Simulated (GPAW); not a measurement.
# Angle-resolved view of monolayer T-HfS2, strain +3 %, part 3 of 3

Wanted: the bands by layer, the work function or ionisation potential, and valence spectra of monolayer T-HfS2, strain +3 %. Spin–orbit coupling is left out of the bands unless a step names it.

GPAW 26.7.0; DFT, PBEsol, PAW datasets of GPAW, plane waves, scalar-relativistic.

So far, gap on the k-mesh (eV): step 2 (relaxation) 1.59.

### 3. Bands by layer (continued)

Peaks of A(k,E) at the labelled points: for each region the eleven nearest the zero at most, each over 6 % of that point's highest, and the highest may be left out; weight and spread sum the levels within three half widths or 0.3 eV, so near peaks share levels. Peaks of the spectral function, the first 40 of 54 rows:

```
point  weight on  E (eV)  A (1/eV)  weight near the peak  rms spread of levels (eV)
    K      total   -3.58      2.74                     3                      0.181
    K      total   -3.22     4.581                     3                      0.181
    K      total   -1.52     6.378                     3                      0.008
    K      total    2.54     2.213                     1                          0
    K      total    3.64     4.293                     2                          0
    K        top   -3.58     0.771                 0.824                      0.182
    K        top   -3.22     1.241                 0.824                      0.182
    K        top   -1.52     2.019                 0.952                      0.008
    K        top    2.54     0.312                  0.14                          0
    K        top    3.64     0.579                 0.268                          0
    K     middle   -3.58     0.538                 0.635                      0.175
    K     middle   -3.22     1.017                 0.635                      0.175
    K     middle   -1.52     1.385                 0.648                      0.005
    K     middle    2.54     1.127                  0.51                          0
    K     middle    3.64     2.326                 1.087                          0
    Γ      total   -3.62      2.24                     1                          0
    Γ      total    -2.7     4.329                     2                          0
    Γ      total   -0.52     2.491                     1                          0
    Γ      total       0     4.453                     2                          0
    Γ      total    2.04     4.332                     2                          0
    Γ      total    2.96     2.259                     1                          0
    Γ        top   -3.62     0.605                 0.274                          0
    Γ        top    -2.7     0.886                 0.406                          0
    Γ        top   -0.52       0.7                 0.272                          0
    Γ        top       0     1.553                 0.707                          0
    Γ        top    2.04     0.487                 0.216                          0
    Γ        top    2.96     0.636                  0.29                          0
    Γ     middle   -3.62     0.855                 0.385                          0
    Γ     middle    -2.7     1.511                 0.699                          0
    Γ     middle   -0.52     0.564                 0.246                          0
    Γ     middle       0      0.38                 0.151                          0
    Γ     middle    2.04     2.176                 1.022                          0
    Γ     middle    2.96     0.319                 0.121                          0
    M      total   -4.48     2.165                     1                          0
    M      total   -2.76     2.435                     1                          0
    M      total   -2.28      2.65                     2                      0.201
    M      total    -1.9     2.591                     2                      0.201
    M      total   -1.04     3.675                     2                      0.066
    M      total     1.6     2.172                     1                          0
    M      total    3.74      3.62                     2                      0.064
```

From the valence-band maximum. Table of planar mean, electrostatic potential by z:

```
z (Å)  planar mean, electrostatic potential (eV)
  0.0                                       6.60
  0.5                                       6.60
  1.0                                       6.60
  1.5                                       6.60
  2.0                                       6.60
  2.5                                       6.60
  3.0                                       6.60
  3.5                                       6.60
  4.0                                       6.60
  4.5                                       6.60
  5.0                                       6.59
  5.5                                       6.54
  6.0                                       6.32
  6.5                                       5.20
  7.0                                      0.149
  7.5                                      -11.6
  8.0                                      -6.77
  8.5                                      -9.72
  9.0                                      -15.1
  9.5                                      -7.48
 10.0                                      -8.72
 10.5                                      -8.78
 11.0                                       2.36
 11.5                                       5.71
 12.0                                       6.42
 12.5                                       6.56
 13.0                                       6.59
 13.5                                       6.60
 14.0                                       6.60
 14.5                                       6.60
 15.0                                       6.60
 15.5                                       6.60
 16.0                                       6.60
 16.5                                       6.60
 17.0                                       6.60
 17.5                                       6.60
```

The DOS has structure finer than the step of the table below, so its rows give means over 0.5 eV, whole bins alone (the curve runs from -13.8 to 5.6 eV). Peaks (eV: height): -11.20: 8.51, -3.10: 5.58, -2.30: 4.66, -0.90: 3.56, -0.20: 2.73, 2.30: 2.96, 3.70: 6.28.

Table of DOS by E, zero at the valence-band maximum; means over each step:

E (eV), DOS (states/eV/cell) and a bar:
```
    -13.5       0.00 
    -13.0       0.00 
    -12.5       0.43 ###
    -12.0       0.95 #######
    -11.5       3.02 ######################
    -11.0       3.59 ##########################
    -10.5       0.00 
    -10.0       0.00 
     -9.5       0.00 
     -9.0       0.00 
     -8.5       0.00 
     -8.0       0.00 
     -7.5       0.00 
     -7.0       0.00 
     -6.5       0.00 
     -6.0       0.00 
     -5.5       0.00 
     -5.0       0.00 
     -4.5       0.53 ####
     -4.0       1.43 ##########
     -3.5       2.11 ###############
     -3.0       4.12 ##############################
     -2.5       3.22 #######################
     -2.0       3.98 #############################
     -1.5       2.65 ###################
     -1.0       2.88 #####################
     -0.5       2.05 ###############
      0.0       1.02 #######
      0.5       0.00 
      1.0       0.00 
      1.5       0.46 ###
      2.0       2.08 ###############
      2.5       2.02 ###############
      3.0       1.28 #########
      3.5       3.81 ############################
      4.0       2.35 #################
      4.5       0.01 
      5.0       1.46 ###########
```

Electrostatic potential energy averaged over the atom's compensation charge by atom:

```
atom  electrostatic potential energy averaged over the atom's compensation charge (eV)
  S1                                                                              -189
 Hf2                                                                               -97
  S3                                                                              -189
```

States with weight above 0.08 nearest the zero at K of the zone, within the window kept, -4.5 to 5.4 eV (levels that the program groups as degenerate share a row):

```
E (eV)  weight, total  weight, top  weight, middle
 -3.60           1.00         0.28            0.19
 -3.22           2.00         0.54            0.45
 -1.52           2.00         0.57            0.59
 -1.50           1.00         0.38            0.06
  2.55           1.00         0.14            0.51
  3.65           2.00         0.27            1.09
```

States with weight above 0.08 nearest the zero at Γ of the zone, within the window kept, -4.5 to 5.4 eV (levels that the program groups as degenerate share a row):

```
E (eV)  weight, total  weight, top  weight, middle
 -3.63           1.00         0.27            0.39
 -2.70           2.00         0.41            0.70
 -0.53           1.00         0.27            0.25
  0.00           2.00         0.71            0.15
  2.03           2.00         0.22            1.02
  2.97           1.00         0.29            0.12
```

States with weight above 0.08 nearest the zero at M of the zone, within the window kept, -4.5 to 5.4 eV (levels that the program groups as degenerate share a row):

```
E (eV)  weight, total  weight, top  weight, middle
 -4.49           1.00         0.26            0.26
 -2.76           1.00         0.33            0.17
 -2.29           1.00         0.27            0.19
 -1.89           1.00         0.28            0.30
 -1.11           1.00         0.32            0.14
 -0.98           1.00         0.32            0.22
  1.59           1.00         0.23            0.28
  3.67           1.00         0.06            0.70
  3.80           1.00         0.03            0.79
```

The largest force component on a free atom is 0.010 eV/Å, so the atoms are at rest for these settings too.

### 4. Results

```yaml
ionisation_potential: 6.60 eV
electron_affinity_kohn_sham: 5.00 eV
```

**Reading.** The valence top of monolayer T-HfS2, strain +3 % lies 6.60 eV below the vacuum and the lowest empty level 5.00 eV. The gap on the path is indirect, from Γ to M. The structure comes from a computed Materials Project entry, not from a measurement. The strain counts from the parent's lattice, not from this functional's own. Spin–orbit coupling is left out, which matters for the heavy atoms here. The affinity uses the Kohn–Sham gap, which is too small, so the true affinity is lower and the true ionisation potential usually higher.

Run times and hardware (GPAW, PBEsol, HfS2, 3 atoms, cutoff 420 eV), all on 2 MPI ranks of Intel Xeon at 2.80GHz (Skylake/Cascade Lake), shared host:

| run | k-mesh | wall time |
| --- | --- | --- |
| relaxation | 6×6×1 | 78 s |
| SCF and bands | 12×12×1 | 2.1 min |

[Logs are printed without paths, hosts, clocks, repeated set-up lines and the standing remarks that a program may print on its own settings, such as how far it seeks lower states.]

[Hosts, paths, dates, database ids (printed as entryN), source tags and the programs' standing remarks are cut or masked in the printed files.]

[Maps of the electrostatic potential energy from the unnamed code leave out the sawtooth potential of an applied field or a dipole correction, so their vacuum need not be flat; work functions include it.]
